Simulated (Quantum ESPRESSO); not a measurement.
# Bands by layer and vacuum level of bilayer T-SnBr2, part 3 of 8

How far below the vacuum do the levels of bilayer T-SnBr2 lie, and where along the normal do they sit?

Quantum ESPRESSO 7.5; DFT, PBEsol, plane waves, ultrasoft GBRV pseudopotentials, scalar-relativistic (the session's first sound run).

So far, gap on the k-mesh (eV): step 2 (the crystal that the slab is cut from) 1.83.

**4. Self-consistent run**

The self-consistent run comes first.

The input, scf.in:

```
&control
  calculation = 'scf'
  prefix = 'pes'
  outdir = './tmp'
  pseudo_dir = './pp'
  tprnfor = .true.
/
&system
  ibrav = 0
  nat = 6
  ntyp = 2
  ecutwfc = 40.0
  ecutrho = 200.0
  occupations = 'smearing'
  nbnd = 40
  smearing = 'fd'
  degauss = 0.00147
/
&electrons
  conv_thr = 3.6e-08
  mixing_beta = 0.3
  electron_maxstep = 120
  mixing_mode = 'local-TF'
/
ATOMIC_SPECIES
Br 79.9040 br_pbesol_v1.4.uspp.F.UPF
Sn 118.7100 sn_pbesol_v1.4.uspp.F.UPF
CELL_PARAMETERS angstrom
 4.329809940 0.000000000 0.000000000
 -2.164904970 3.749723650 0.000000000
 0.000000000 0.000000000 24.905508420
ATOMIC_POSITIONS crystal
Br 0.333333330 0.666666670 0.685465140
Sn 0.000000000 0.000000000 0.620422390
Br 0.666666670 0.333333330 0.555579300
Br 0.333333330 0.666666670 0.444420700
Sn 0.000000000 0.000000000 0.379577610
Br 0.666666670 0.333333330 0.314534860
K_POINTS automatic
6 6 1 0 0 0
```

The run is started by

```bash
$ OMP_NUM_THREADS=1 mpirun -n 4 pw.x -nk 4 -in scf.in > scf.out
```

Log:

```text
[banner, memory and clock lines left out]
Program PWSCF v.7.5 starts

          URL

     Message from routine setup:
     using ibrav=0 with symmetry is DISCOURAGED, use correct ibrav instead

     G-vector sticks info

     bravais-lattice index     =            0
     lattice parameter (alat)  =       8.1822  a.u.
     unit-cell volume          =    2728.7271 (a.u.)^3
     number of atoms/cell      =            6
     number of atomic types    =            2
     number of electrons       =        56.00
     number of Kohn-Sham states=           40
     kinetic-energy cutoff     =      40.0000  Ry
     charge density cutoff     =     200.0000  Ry
     scf convergence threshold =      3.6E-08
     mixing beta               =       0.3000
     number of iterations used =            8  local-TF  mixing
     Exchange-correlation= SLA  PW   PSX  PSC
                           (   1   4  10   8   0   0   0)

     celldm(1)=   8.182155  celldm(2)=   0.000000  celldm(3)=   0.000000
     celldm(4)=   0.000000  celldm(5)=   0.000000  celldm(6)=   0.000000

     crystal axes: (cart. coord. in units of alat)
               a(1) = (   1.000000   0.000000   0.000000 )
               a(2) = (  -0.500000   0.866025   0.000000 )
               a(3) = (   0.000000   0.000000   5.752102 )

     reciprocal axes: (cart. coord. in units 2 pi/alat)
               b(1) = (  1.000000  0.577351 -0.000000 )
               b(2) = (  0.000000  1.154701  0.000000 )
               b(3) = (  0.000000 -0.000000  0.173849 )

     PseudoPot. # 1 for Br read from file:
     ./pp/br_pbesol_v1.4.uspp.F.UPF
     Pseudo is Ultrasoft + core correction, Zval =  7.0
     Generated by new atomic code, or converted to UPF format
     Using radial grid of  879 points,  6 beta functions with:
                l(1) =   0
                l(2) =   0
                l(3) =   1
                l(4) =   1
                l(5) =   2
                l(6) =   2
     Q(r) pseudized with  8 coefficients,  rinner =    1.200   1.200   1.200
                                                       1.200   1.200

     PseudoPot. # 2 for Sn read from file:
     ./pp/sn_pbesol_v1.4.uspp.F.UPF
     Pseudo is Ultrasoft + core correction, Zval = 14.0
     Generated by new atomic code, or converted to UPF format
     Using radial grid of  891 points,  6 beta functions with:
                l(1) =   0
                l(2) =   0
                l(3) =   1
                l(4) =   1
                l(5) =   2
                l(6) =   2
     Q(r) pseudized with  8 coefficients,  rinner =    1.350   1.350   1.350
                                                       1.350   1.350

     atomic species   valence    mass     pseudopotential
     Br                7.00    79.90400     Br( 1.00)
     Sn               14.00   118.71000     Sn( 1.00)

     12 Sym. Ops., with inversion, found

   Cartesian axes

     site n.     atom                  positions (alat units)
         1        Br     tau(   1) = (  -0.0000000   0.5773500   3.9428654  )
         2        Sn     tau(   2) = (   0.0000000   0.0000000   3.5687329  )
         3        Br     tau(   3) = (   0.5000000   0.2886750   3.1957488  )
         4        Br     tau(   4) = (  -0.0000000   0.5773500   2.5563532  )
         5        Sn     tau(   5) = (   0.0000000   0.0000000   2.1833691  )
         6        Br     tau(   6) = (   0.5000000   0.2886750   1.8092366  )

     number of k points=     7  Fermi-Dirac smearing, width (Ry)=  0.0015
                       cart. coord. in units 2pi/alat
        k(    1) = (   0.0000000   0.0000000   0.0000000), wk =   0.0555556
        k(    2) = (   0.0000000   0.1924502   0.0000000), wk =   0.3333333
        k(    3) = (   0.0000000   0.3849004   0.0000000), wk =   0.3333333
        k(    4) = (   0.0000000  -0.5773505   0.0000000), wk =   0.1666667
        k(    5) = (   0.1666667   0.2886753   0.0000000), wk =   0.3333333
        k(    6) = (   0.1666667   0.4811254   0.0000000), wk =   0.6666667
        k(    7) = (   0.3333333   0.5773505   0.0000000), wk =   0.1111111

     Dense  grid:   130459 G-vectors     FFT dimensions: (  40,  40, 216)

     Smooth grid:    93489 G-vectors     FFT dimensions: (  36,  36, 192)

     Initial potential from superposition of free atoms

     starting charge      53.9998, renormalised to      56.0000

     negative rho (up, down):  2.513E-04 0.000E+00
     Starting wfcs are   34 randomized atomic wfcs +    6 random wfcs

     per-process dynamical memory:   103.1 Mb

     Self-consistent Calculation

     iteration #  1     ecut=    40.00 Ry     beta= 0.30
     Davidson diagonalization with overlap
     ethr =  1.00E-02,  avg # of iterations =  9.9

     Threshold (ethr) on eigenvalues was too large:
     Diagonalizing with lowered threshold

     Davidson diagonalization with overlap
     ethr =  9.44E-04,  avg # of iterations =  2.0

     negative rho (up, down):  2.168E-04 0.000E+00

     total energy              =    -480.35750380 Ry
     estimated scf accuracy    <       0.59653602 Ry

     iteration #  2     ecut=    40.00 Ry     beta= 0.30
     Davidson diagonalization with overlap
     ethr =  1.07E-03,  avg # of iterations =  1.3

     negative rho (up, down):  1.357E-03 0.000E+00

     total energy              =    -480.08475775 Ry
     estimated scf accuracy    <       0.40297637 Ry

     iteration #  3     ecut=    40.00 Ry     beta= 0.30
     Davidson diagonalization with overlap
     ethr =  7.20E-04,  avg # of iterations =  3.6

     negative rho (up, down):  2.130E-03 0.000E+00

     total energy              =    -480.17876584 Ry
     estimated scf accuracy    <       0.02460180 Ry

     iteration #  4     ecut=    40.00 Ry     beta= 0.30
     Davidson diagonalization with overlap
     c_bands:  1 eigenvalues not converged
     c_bands:  1 eigenvalues not converged
     ethr =  4.39E-05,  avg # of iterations = 18.0

     negative rho (up, down):  3.716E-03 0.000E+00

     total energy              =    -480.18257018 Ry
     estimated scf accuracy    <       0.00854324 Ry

     iteration #  5     ecut=    40.00 Ry     beta= 0.30
     Davidson diagonalization with overlap
     ethr =  1.53E-05,  avg # of iterations =  9.6

     negative rho (up, down):  4.392E-03 0.000E+00

     total energy              =    -480.18578831 Ry
     estimated scf accuracy    <       0.00078325 Ry

     iteration #  6     ecut=    40.00 Ry     beta= 0.30
     Davidson diagonalization with overlap
     ethr =  1.40E-06,  avg # of iterations = 14.4

     negative rho (up, down):  4.837E-03 0.000E+00

     total energy              =    -480.18502959 Ry
     estimated scf accuracy    <       0.00227130 Ry

     iteration #  7     ecut=    40.00 Ry     beta= 0.30
     Davidson diagonalization with overlap
     ethr =  1.40E-06,  avg # of iterations =  3.0

     negative rho (up, down):  4.663E-03 0.000E+00

     total energy              =    -480.18560223 Ry
     estimated scf accuracy    <       0.00012018 Ry

     iteration #  8     ecut=    40.00 Ry     beta= 0.30
     Davidson diagonalization with overlap
     ethr =  2.15E-07,  avg # of iterations =  4.3

     negative rho (up, down):  3.107E-03 0.000E+00

     total energy              =    -480.18569024 Ry
     estimated scf accuracy    <       0.00010053 Ry

     iteration #  9     ecut=    40.00 Ry     beta= 0.30
     Davidson diagonalization with overlap
     ethr =  1.80E-07,  avg # of iterations =  6.7

     negative rho (up, down):  2.653E-03 0.000E+00

     total energy              =    -480.18550805 Ry
     estimated scf accuracy    <       0.00042369 Ry

     iteration # 10     ecut=    40.00 Ry     beta= 0.30
     Davidson diagonalization with overlap
     ethr =  1.80E-07,  avg # of iterations =  7.3

     negative rho (up, down):  1.476E-03 0.000E+00

     total energy              =    -480.18555453 Ry
     estimated scf accuracy    <       0.00003974 Ry

     iteration # 11     ecut=    40.00 Ry     beta= 0.30
     Davidson diagonalization with overlap
     ethr =  7.10E-08,  avg # of iterations =  9.7

     negative rho (up, down):  6.411E-04 0.000E+00

     total energy              =    -480.18553834 Ry
     estimated scf accuracy    <       0.00003369 Ry

     iteration # 12     ecut=    40.00 Ry     beta= 0.30
     Davidson diagonalization with overlap
     ethr =  6.02E-08,  avg # of iterations =  9.4

     negative rho (up, down):  1.860E-04 0.000E+00

     total energy              =    -480.18553431 Ry
     estimated scf accuracy    <       0.00001222 Ry

     iteration # 13     ecut=    40.00 Ry     beta= 0.30
     Davidson diagonalization with overlap
     ethr =  2.18E-08,  avg # of iterations =  7.7

     negative rho (up, down):  1.347E-04 0.000E+00

     total energy              =    -480.18553464 Ry
     estimated scf accuracy    <       0.00000289 Ry

     iteration # 14     ecut=    40.00 Ry     beta= 0.30
     Davidson diagonalization with overlap
     ethr =  5.17E-09,  avg # of iterations =  3.7

     negative rho (up, down):  1.234E-04 0.000E+00

     total energy              =    -480.18553433 Ry
     estimated scf accuracy    <       0.00000151 Ry

     iteration # 15     ecut=    40.00 Ry     beta= 0.30
     Davidson diagonalization with overlap
     ethr =  2.70E-09,  avg # of iterations =  4.1

     negative rho (up, down):  1.213E-04 0.000E+00

     total energy              =    -480.18553479 Ry
     estimated scf accuracy    <       0.00000008 Ry

     iteration # 16     ecut=    40.00 Ry     beta= 0.30
     Davidson diagonalization with overlap
     ethr =  1.37E-10,  avg # of iterations =  6.6

     negative rho (up, down):  9.938E-05 0.000E+00

     End of self-consistent calculation

          k = 0.0000 0.0000 0.0000 ( 11633 PWs)   bands (ev):

   -21.9840 -21.9839 -21.9789 -21.9789 -21.9789 -21.9789 -21.9703 -21.9703
   -21.9703 -21.9703 -15.8297 -15.6875 -15.4150 -15.2904  -7.3694  -7.2491
    -3.4673  -3.3072  -3.3072  -3.1717  -3.1717  -3.1001  -3.1001  -3.0160
    -3.0160  -2.8340  -2.2550  -1.6049   0.5123   0.6908   2.0852   2.0852
     2.2227   2.2227   4.4635   4.5878   5.3118   6.0932   6.2737   6.6390

          k = 0.0000 0.1925 0.0000 ( 11646 PWs)   bands (ev):

   -21.9840 -21.9840 -21.9819 -21.9818 -21.9786 -21.9786 -21.9706 -21.9706
   -21.9678 -21.9678 -15.7472 -15.6166 -15.3697 -15.2611  -7.4264  -7.3745
    -4.1889  -3.8671  -3.6309  -3.5985  -3.4849  -3.4143  -3.1643  -3.0496
    -2.9023  -2.7113  -1.6904  -1.5397   1.1110   1.2900   1.9678   2.2435
     2.3372   2.4895   4.7723   4.8808   5.4939   5.6282   5.8518   6.4551

          k = 0.0000 0.3849 0.0000 ( 11660 PWs)   bands (ev):

   -21.9934 -21.9933 -21.9796 -21.9795 -21.9790 -21.9789 -21.9700 -21.9700
   -21.9619 -21.9619 -15.5540 -15.4581 -15.2860 -15.2212  -7.6751  -7.6188
    -5.0083  -4.6620  -4.0590  -4.0337  -3.8669  -3.6639  -3.1189  -3.1147
    -2.9060  -2.8651  -1.8275  -1.5020   1.3809   1.6739   2.7117   2.8023
     2.9017   3.0324   4.6194   5.1279   5.5663   5.6115   6.3638   6.5258

          k = 0.0000-0.5774 0.0000 ( 11686 PWs)   bands (ev):

   -21.9981 -21.9980 -21.9793 -21.9793 -21.9790 -21.9790 -21.9691 -21.9690
[...]
k = 0.1667 0.2887 0.0000 ( 11646 PWs)   bands (ev):

[...]
k = 0.1667 0.4811 0.0000 ( 11672 PWs)   bands (ev):

[...]
-5.1201  -4.7950  -4.5874  -4.3933  -4.0448  -3.9065  -3.3726  -3.1961
    -2.9241  -2.8387  -1.5915  -1.4690   1.9870   2.1284   2.6696   2.8043
     3.0385   3.2640   4.8090   5.4069   6.1203   6.2850   6.3867   6.9114

          k = 0.3333 0.5774 0.0000 ( 11700 PWs)   bands (ev):

   -21.9889 -21.9889 -21.9887 -21.9887 -21.9761 -21.9760 -21.9655 -21.9655
   -21.9655 -21.9655 -15.3133 -15.3133 -15.2596 -15.2596  -7.8279  -7.7755
    -4.9627  -4.9627  -4.6378  -4.6378  -4.5026  -4.2208  -3.3320  -3.3320
    -2.8448  -2.8448  -1.5708  -1.2177   2.4560   2.4561   2.8740   2.8740
     3.0412   3.1852   5.5664   6.2504   6.2504   6.4119   6.6030   6.6031

     the Fermi energy is    -0.1318 ev

!    total energy              =    -480.18553492 Ry
     estimated scf accuracy    <       0.00000001 Ry
     smearing contrib. (-TS)   =      -0.00000000 Ry
     internal energy E=F+TS    =    -480.18553492 Ry

     The total energy is F=E-TS. E is the sum of the following terms:
     one-electron contribution =   -1788.19798009 Ry
     hartree contribution      =     910.86854370 Ry
     xc contribution           =    -163.60618204 Ry
     ewald contribution        =     560.75008350 Ry

     convergence has been achieved in  16 iterations

     negative rho (up, down):  9.938E-05 0.000E+00

     Forces acting on atoms (cartesian axes, Ry/au):

     atom    1 type  1   force =     0.00000000    0.00000000    0.00185063
     atom    2 type  2   force =     0.00000000    0.00000000    0.00154365
     atom    3 type  1   force =     0.00000000    0.00000000    0.00042934
     atom    4 type  1   force =     0.00000000    0.00000000   -0.00042934
     atom    5 type  2   force =    -0.00000000   -0.00000000   -0.00154365
     atom    6 type  1   force =     0.00000000   -0.00000000   -0.00185063

     Total force =     0.003462     Total SCF correction =     0.000237

     XML data file, charge density, pseudopotentials, collected wavefunctions

                                        0.00s GPU  (     290 calls)
```

The job ended after 43 s (4 MPI ranks of AMD EPYC 9R14 (Zen 4), shared host; 2.8 min of CPU time).

Numbers from this step:

* free energy: -6533.2570 eV
* Fermi energy: -0.1318 eV

**5. Planar potential and vacuum level**

pp.x writes the bare plus Hartree potential and average.x takes its planar mean, whose flat part in the vacuum is the vacuum level.

The input, pp.in:

```
&inputpp
  prefix = 'pes'
  outdir = './tmp'
  filplot = 'v.dat'
  plot_num = 11
/
```

The input, average.in:

```
1
v.dat
1.0
400
3
3.779
```

The run is started by

```bash
$ OMP_NUM_THREADS=1 pp.x -in pp.in > pp.out
$ OMP_NUM_THREADS=1 average.x < average.in > average.out
```

Log:

```text
[banner, memory and clock lines left out]
Program POST-PROC v.7.5 starts

          URL

     ./tmp/pes.save/

     IMPORTANT: XC functional enforced from input :
     Exchange-correlation= PBESOL
                           (   1   4  10   8   0   0   0)
     Any further DFT definition will be discarded
     Please, verify this is what you really want

     G-vector sticks info

     negative rho (up, down):  9.938E-05 0.000E+00

     Calling punch_plot, plot_num =  11
     Writing data to file  v.dat
     Message from routine chdens:
     namelist plot not found or invalid, exiting
```

Run time: 4 s. Hardware: 1 MPI rank.

Numbers from this step:

- ionisation potential, upper face: 6.170 eV
- upper vacuum level less the lowest empty level (Kohn–Sham affinity): 4.440 eV
- ionisation potential, lower face: 6.170 eV

From the valence-band maximum. The planar mean, electrostatic potential by z:

```tsv
z (Å)	planar mean, electrostatic potential (eV)
0.0	6.17
0.5	6.17
1.0	6.17
1.5	6.17
2.0	6.17
2.5	6.17
3.0	6.17
3.5	6.17
4.0	6.17
4.5	6.17
5.0	6.17
5.5	6.15
6.0	6.07
6.5	5.66
7.0	3.66
7.5	3.72
8.0	5.66
8.5	-1.44
9.0	-4.60
9.5	-7.40
10.0	-3.70
10.5	-1.26
11.0	6.85
11.5	2.26
12.0	4.22
12.5	5.30
13.0	3.62
13.5	3.63
14.0	5.69
14.5	-1.51
15.0	-4.65
15.5	-7.40
16.0	-3.65
16.5	-1.26
17.0	6.89
17.5	2.32
18.0	4.31
18.5	5.79
19.0	6.09
19.5	6.15
20.0	6.17
20.5	6.17
21.0	6.17
21.5	6.17
22.0	6.17
22.5	6.17
23.0	6.17
23.5	6.17
24.0	6.17
24.5	6.17
```

[end of part 3 of 8]

[Logs are printed without paths, hosts, clocks, repeated set-up lines and the standing remarks that a program may print on its own settings, such as how far it seeks lower states.]

[Hosts, paths, dates, database ids (printed as entryN), source tags and the programs' standing remarks are cut or masked in the printed files.]

[Maps of the electrostatic potential energy from the unnamed code leave out the sawtooth potential of an applied field or a dipole correction, so their vacuum need not be flat; work functions include it.]
